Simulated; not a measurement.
# Au_Li in LiF (Fm-3m), charge −1, part 2 of 2

How does the lattice of LiF (Fm-3m) respond to Au_Li at charge −1, and which states lie at the filling edge? The model is a cell of 54 host atoms with 1 Li taken out and 1 Au put in.

Plane-wave PAW DFT, PBEsol; relaxation and single points of a defect supercell at fixed charge in a uniform background.

So far: Set-up; Relaxing the atoms, PBEsol.

## Step 3: Single point

Level of this step: plane-wave PAW DFT, PBEsol; single point of a charged defect supercell on the structure relaxed with PBEsol; PAW set soft_1.

The relaxed structure is kept and the sampling changed to a 2×2×2 shifted mesh. This run also reports how far each state near the gap is spread, and the spin density at the nuclei.

The sampling is now a 2×2×2 shifted mesh.

qm1_M1.point/input.yaml reads:

```yaml
crystal:
  checkpoint: "../qm1_M1.relax.run"
  host: checkpoint
total_charge: -1
basis:
  ecutwfc: 420
  xc_grid: 2
hamiltonian:
  xc: pbesol
  pseudopotentials: { kind: paw, paw: { folder: soft_1 }, xc_functional: pbe }
kpoints:
  mp_grid: { grid: [2, 2, 2], shift: [0.5, 0.5, 0.5] }
magnetization:
  spin_polarized: true
  initial_magnetization: 1
  spin_locking: { lock_magnetization: hard }
scf:
  occupations: { method: fermi_dirac, width: 0.01 }
  max_iter: 60
output:
  forces: true
  eigenvalues: true
  charged_corrections:
    epsilon: 2.09
    static_epsilon: 9.46
    defect_position: [0.666667, 0.666667, 0.333333]
  eigenstates: { localisation: true }
  populations: true
  efg: {}
  band_densities: [{ bands: [v1, v1] }, { bands: [c1, c1] }]
  write_density: true
  write_potential: true
  volumetric_format: npy
  elf: true
checkpoint:
  read: "../qm1_M1.relax.run"
  write: "../qm1_M1.point.run"
  compress: false
  write_wavefunctions: false
  write_every: 100000
```

On the command line:

```sh
$ dft run input.yaml --threads 4 --pin off --max-ram 7536MiB --backend cpu --events-out ev --progress --plain --runs-dir out
```

Numbers of over 12 decimals in the logs are rounded to 6 here.

The log of the run:

```text
[...]
crystal.checkpoint: the structure is that of <dir>, a `relax` run, at its step 6: its result, under pbesol at a charge of -1 e; 54 atoms read, 0 with a starting moment; crystal.structure_sha256 for this input is
Au: output.efg is read without spin–orbit coupling, which moves field gradients at and beside such atoms by some per cent and up to a factor of two; PAW files take it under magnetization.noncollinear and magnetization.spin_orbit
[...]
Crystal: 54 atoms, lattice volume = 434.138 Å³
Basis set: ecut = 420 eV, 8441 PW (Γ), exchange–correlation on 120×120×120 points (8 copies of the dense FFT grid, shifted against one another)
Bands: 198, of which v1, the nominal top of the filled ones, is band 144 counted from 1 (143 counted from 0)
Symmetry: 1 space group operations
[...]
k-points: 4 of 8 (time reversal used)
[...]
Stability of the state it starts from, as read at its close in the collinear treatment: not read negative (Ritz values of 1 − χ₀K, real part plus size of imaginary part, from 1.1 to 1.3, by its mixing steps under no symmetry); [...]
Starting moments: Σ|m| = 1 μB on 54 of 54 sites; this step starts from the density that it was given
[...]
iter 1 solved again at ethr=6.90e-7 eV; its pass at ethr=3.10e-3 eV (dr2=1.98e-3 eV) is discarded
[...]
SCF iter   7: F=-39967.328029 eV  HF=-39967.328029 eV  |F-HF|=1.82e-10  |Δ(HF+E_count)|=   3.74e-9  Δρ=3.61e-7 (↑3.61e-7 ↓3.26e-7)  dr2=1.25e-9  dr2_m=5.17e-11  M=1.000 μB ∫|m|=1.053 μB  ethr=5.88e-12  ⟨swp⟩=6.0  Hψ=5856  notcnv=0
SCF 1 converged in 7 iterations: F = -39967.328029 eV  dr2 = 1.25e-9
[...]
SCF converged after 7 iterations
[...]
Magnetization: 1.0000 μB (144.0000 up, 143.0000 down)
Absolute magnetization: 1.0490 μB (∫|ρ↑−ρ↓|, with the PAW one-centre terms)
[...]
Per-site moments (μB) at R_I (Å): [(0.00123252, 0.708136), (0.000489854, 0.822464), (9.084606000420563e-5, 0.822019), [... 51 left out ...]
Free energy (F): -39967.328029 eV
[...]
Internal energy: -39967.328029 eV  (E = F + TS)
E sigma→0 (E₀):  -39967.328029 eV
Fermi energy:    7.459183 (↑ 9.248202, ↓ 6.575977) eV
[...]
--- Forces (eV/Å), atoms counted from 1 ---
  atom   1  Li     0.00107384     0.00021036     0.00318598
  atom   2  F     -0.00463632    -0.00496200     0.00058539
  [... 6 atoms left out ...]
  atom   9  Li     0.00904940    -0.00798371    -0.00024868
  [... 18 atoms left out ...]
  atom  28  F      0.01522235     0.01478628    -0.00180428
  [... 3 atoms left out ...]
  atom  32  F      0.01554606    -0.00139777     0.01533787
  [... 1 atom left out ...]
  atom  34  F      0.00496716    -0.01309168    -0.01334254
  [... 9 atoms left out ...]
  atom  44  F     -0.00459028     0.01536150     0.01530846
  atom  45  Li     0.00207824     0.00071275     0.00252028
  atom  46  F     -0.01408866     0.00274595    -0.01332782
  atom  47  Li     0.00073576    -0.00823299     0.00918759
  [... 2 atoms left out ...]
  atom  50  F     -0.01337116    -0.01285699     0.00168393
  atom  51  Au    -0.00439209    -0.00676799    -0.00348645
  [... 3 atoms left out ...]
  max |Σ_I F_I| component: 1.18e-7 eV/Å
--- PAW observables at the nuclei: V_zz in 10²¹ V/m², potentials from the cell's mean, atoms counted from 1 ---
  [... 16 lines on atoms farther from the defect left out ...]
  atom   9  Li V_zz =    -0.058496   η = 0.0705   by run symmetry: allowed
            electrostatic potential = -167.460222 V   contact ρ = 93.003455 e/Å³   contact ρ_s (e/Å³): all electrons +0.020448, valence +0.020320
  [... 36 lines on atoms farther from the defect left out ...]
  atom  28  F  V_zz =    -0.257329   η = 0.0567   by run symmetry: allowed
[...]
atom  32  F  V_zz =    -0.296263   η = 0.0423   by run symmetry: allowed
[...]
atom  34  F  V_zz =    -0.124741   η = 0.0580   by run symmetry: allowed
[...]
atom  44  F  V_zz =    -0.260112   η = 0.0554   by run symmetry: allowed
[...]
atom  45  Li V_zz =    -0.066280   η = 0.0251   by run symmetry: allowed
[...]
atom  46  F  V_zz =    -0.087158   η = 0.0972   by run symmetry: allowed
[...]
atom  47  Li V_zz =    -0.058537   η = 0.0621   by run symmetry: allowed
[...]
atom  50  F  V_zz =    -0.137670   η = 0.0679   by run symmetry: allowed
[...]
atom  51  Au V_zz =    -0.261553   η = 0.1056   by run symmetry: allowed
[...]
--- Charged-cell corrections in eV (Makov–Payne, q = -1.000 e, ε = 2.090 of the electrons, 9.460 with the ions) ---
[...]
E_corr1          = +1.314032  (monopole, q²α_M/2εL)
  F Makov-Payne    = n/a  (the rows are of the electrons' constant alone; dft place-levels tells what screens the charge)
[...]
--- Band table (eV; the first three rows and the last of 8) ---
[...]
[... further k-points left out ...]
--- Löwdin populations: 54 sites ---
  site symbol       q [e]    m [muB]
     0     Li      2.2236     0.0011
     1      F      7.7229     0.0010
  [... 6 atoms left out ...]
     8     Li      2.2406     0.0116
  [... 18 atoms left out ...]
    27      F      7.7080     0.0422
  [... 3 atoms left out ...]
    31      F      7.7083     0.0417
  [... 1 atom left out ...]
    33      F      7.7071     0.0438
  [... 9 atoms left out ...]
    43      F      7.7080     0.0421
    44     Li      2.2398     0.0109
    45      F      7.7069     0.0442
    46     Li      2.2406     0.0116
  [... 2 atoms left out ...]
    49      F      7.7073     0.0436
    50     Au     18.8761     0.5479
  [... 3 atoms left out ...]
  spilling = 0.005880 (of n_electrons = 287.000000)
--- Band densities, each state counted as filled ---
  window                                       electrons  max residual (eV)  cut levels
  bands: [v1, v1]                    1.000000 + 1.000000             9.1e-5           0
  bands: [c1, c1]                    1.000000 + 1.000000             6.7e-5           0
```

Run time: 71 s. Hardware: 4 threads of Arm Neoverse V1, shared host; peak memory 2.1 GiB; 4.5 min of CPU time.

In the SCF lines HF is the Harris–Foulkes energy and dr2 the Hartree energy of the density residual, in eV; the loop may stop once dr2 is under the threshold and the program's other checks hold. Hψ counts applications of the Hamiltonian.

Under PBEsol at a 2×2×2 shifted mesh the largest force component on this structure is 0.02 eV/Å.

States next to the filling edge at the first k-point, on the run's own zero (eigenstates.tsv). The participation number counts the atoms that a state is spread over, of 54; bands count from 0.

```tsv
spin	band	energy (eV)	occupation	participation	largest share on	share
down	137	1.937	1.00	17.1	F46	0.12
down	138	4.247	1.00	1.5	Au51	0.82
down	139	4.248	1.00	1.5	Au51	0.82
down	140	4.248	1.00	1.5	Au51	0.82
down	141	5.514	1.00	1.8	Au51	0.74
down	142	5.514	1.00	1.8	Au51	0.74
down	143	7.621	0.00	6.1	Au51	0.37
down	144	11.307	0.00	50.3	F6	0.03
down	145	11.697	0.00	31.2	Au51	0.11
down	146	11.777	0.00	17.7	Au51	0.15
down	147	11.777	0.00	17.7	Au51	0.15
up	138	4.043	1.00	1.5	Au51	0.81
up	139	4.044	1.00	1.5	Au51	0.81
up	140	4.045	1.00	1.5	Au51	0.81
up	141	5.352	1.00	1.8	Au51	0.74
up	142	5.353	1.00	1.8	Au51	0.74
up	143	7.218	1.00	6.1	Au51	0.37
up	144	11.199	0.00	35.9	Au51	0.09
up	145	11.471	0.00	15.9	Au51	0.17
up	146	11.472	0.00	15.9	Au51	0.17
up	147	11.522	0.00	42.0	Au51	0.07
up	148	12.323	0.00	44.8	F52	0.04
```

Under PBEsol at the first k-point of a 2×2×2 shifted mesh, the highest filled state is spin up, spread over 6 of 54 atoms, and the lowest empty one, 0.40 eV above it, is spin down, spread over 6 of 54 atoms.

Löwdin populations of the atoms near the centre, and their excess over far atoms of the same element, which can also hold differences between inequivalent host sites (the log counts sites from 0):

```tsv
atom	distance from the centre (Å)	electrons	excess
Au51	0.03	18.876	-
F28	2.38	7.708	-0.015
F44	2.38	7.708	-0.015
F32	2.38	7.708	-0.015
F46	2.39	7.707	-0.016
F34	2.39	7.707	-0.016
F50	2.40	7.707	-0.016
Li47	2.82	2.241	0.017
```

The largest moments in the atoms' spheres: Au51 0.15, F46 0.05, F34 0.05, F50 0.05, F28 0.05, F44 0.05 μB.

Isotropic hyperfine couplings from the contact spin densities (Fermi contact term with core polarisation, no dipolar part), the largest:

```tsv
atom	isotope	distance from the centre (Å)	contact spin density (e/Å³)	A (MHz)
Au51	197Au	0.03	231	2656.0
F46	19F	2.39	0.972	606.2
F34	19F	2.39	0.964	600.9
F50	19F	2.40	0.960	598.8
F28	19F	2.38	0.932	581.0
F44	19F	2.38	0.932	580.8
F32	19F	2.38	0.922	575.0
F52	19F	3.48	0.0565	35.2
F30	19F	3.47	0.0545	34.0
F8	19F	3.48	0.0542	33.8
```

Spin density in the ac plane at fractional y = 0.667, through the centre, with atoms of Li and Au within 0.45 Å of it.

Ten even steps from '_' (-0.02 e/Å³) to '@' (0.19 e/Å³), each cell a mean:
```
________________________________________________
________________________________________________
________________________________________________
________________________________________________
________________________________________________
________________________________________________
________________________________________________
________________________________________________
________________________________________________
____________________............________________
____________________................____________
____________________....::::::::::....__________
____________________....::------::::....________
____________________....::::..__::::::....______
____________________....::::__......--::....____
____________________....::::__++@@....::::..____
______________________....::::..++::__--::....__
______________________....::::::____..--::....__
________________________....::::::::::--::....__
____________________________....::::::::::....__
____________________________..................__
________________________________..............__
________________________________________________
________________________________________________
```
Columns run along a (8.5 Å), rows up along c (8.5 Å). Atoms in or near the plane, at fractional coordinates: Li at (0.00, 0.00), Li at (0.00, 0.33), Li at (0.00, 0.67), Li at (0.33, 0.00), Li at (0.34, 0.33), Li at (0.33, 0.66), Li at (0.67, 0.00), Au at (0.67, 0.33), Li at (0.67, 0.66).

ELF of down spins in the ac plane at fractional y = 0.667, through the centre, with atoms of Li and Au within 0.45 Å of it. It is the smooth field of the valence electrons, not physical close to the nuclei.

Ten even steps from '0' (0.02) to '9' (0.95), each cell a mean:
```
960000048600000486000004
110011001100110011001100
000012100000121000001110
001001100010011000100110
012100000011000000210000
001210000011000000121000
400100154000001640010016
940000189400001994000018
960000049700000596000004
110011001200000021001100
000011100000000000001110
001001100000111110000110
012100000000133321000000
001210000001245543100000
300000164000245664310016
940000189400135776421029
960000048700024576531004
210011001200012455531000
000012100000001234431000
000001100000000012211000
001100000011000000000000
001110000011000000000000
400000154000001640000026
930000189400001994000029
```
Columns run along a (8.5 Å), rows up along c (8.5 Å). Atoms in or near the plane, at fractional coordinates: Li at (0.00, 0.00), Li at (0.00, 0.33), Li at (0.00, 0.67), Li at (0.33, 0.00), Li at (0.34, 0.33), Li at (0.33, 0.66), Li at (0.67, 0.00), Au at (0.67, 0.33), Li at (0.67, 0.66).

Electrostatic potential energy in the ac plane at fractional y = 0.667, through the centre, with atoms of Li and Au within 0.45 Å of it. With pseudopotentials it is smooth inside the atoms' cores, unlike the true potential.

Ten even steps from '0' (-34 eV) to '9' (9 eV), each cell a mean:
```
137999841279998413799984
657999986579999865799998
989999999899999998999999
999999999999999999999999
999999999999999999999999
899999778999997789999977
479998534799985347999853
048999610489995104899961
137999841279998312799984
557999985579999855799998
989999999899999998999999
999999999999999999999999
999999999999976689999999
899999778999851137999977
479998534799840001799852
048999610389960000289951
137999841279983000169984
557999985579997300169998
989999999899999854579999
999999999999999999899999
999999999999999999999999
899999778999997789999977
479998534799985247999852
048999510489995104899951
```
Columns run along a (8.5 Å; values clipped at the 3rd and 97th percentile), rows up along c (8.5 Å). Atoms in or near the plane, at fractional coordinates: Li at (0.00, 0.00), Li at (0.00, 0.33), Li at (0.00, 0.67), Li at (0.33, 0.00), Li at (0.34, 0.33), Li at (0.33, 0.66), Li at (0.67, 0.00), Au at (0.67, 0.33), Li at (0.67, 0.66).

From the caveats of place-levels on the PBEsol run of this state at a 2×2×2 shifted mesh, each cut to its opening words:

- charge −1 (1 μB): its alignment with the host at atomic sites is doubtful: the cell is too small to show whether the defect's potential has decayed: take a larger one

## Step 4: Summary of results

```json
{
  "charge": "−1",
  "total moment": "1.00 μB, locked in the input",
  "energy gained in the first finished relaxation of this state as set up": "7.94 eV, from the randomly displaced start",
  "largest displacement from the ideal sites": "0.39 Å",
  "neighbours of Au51": "F 2.38, F 2.38, F 2.38, F 2.39, F 2.39, F 2.40 Å",
  "correction by place-levels, image charge and alignment (PBEsol)": "-0.48 eV",
  "move of Au51 off its site": "0.03 Å",
  "highest filled state at the first k-point": "spin up, spread over 6 of 54 atoms",
  "lowest empty state at the first k-point": "0.40 eV above it, spin down, spread over 6 of 54 atoms",
  "largest contact hyperfine coupling": "2656 MHz (197Au, Au51)"
}
```

**Reading.** At charge −1 the cell relaxes by 7.94 eV from its start (a figure that depends in part on that start) in its first finished relaxation; after the last one (PBEsol) atoms stand up to 0.39 Å from the ideal sites; at the first k-point the highest filled state is spread over 6 of 54 atoms and the lowest empty one lies 0.40 eV above it. place-levels (PBEsol) holds charge −1 at 1 μB, and puts (0/−1) at 6.06 eV above the valence top, with a gap of 9.06 eV. The energy fell by 7.935 eV from the randomly displaced start; against the sites as typed, F46 ends farthest off, by 0.39 Å, once the mean shift is taken out. Against a neutral run at the same places, place-levels reads the difference in charge as narrow (1.13 Å where it is widest against the cell, wide from 1.20 Å); the carrier so read can be that of either run. Keep in mind: the images are only 8.5 Å apart; PBEsol makes the gap too small and tends to spread out bound carriers; spin–orbit coupling, which can matter with heavy atoms, is left out.

[Logs are printed without paths, hosts, clocks, repeated set-up lines and the standing remarks that a program may print on its own settings, such as how far it seeks lower states.]

[Hosts, paths, dates, database ids (printed as entryN), source tags and the programs' standing remarks are cut or masked in the printed files.]

[A defect's name tells the site on which it was built; relaxed atoms can leave that site.]

[For some hosts the program warned that the k-mesh of the response run may be too coarse for force constants and the static dielectric constant; such warnings are not shown here.]
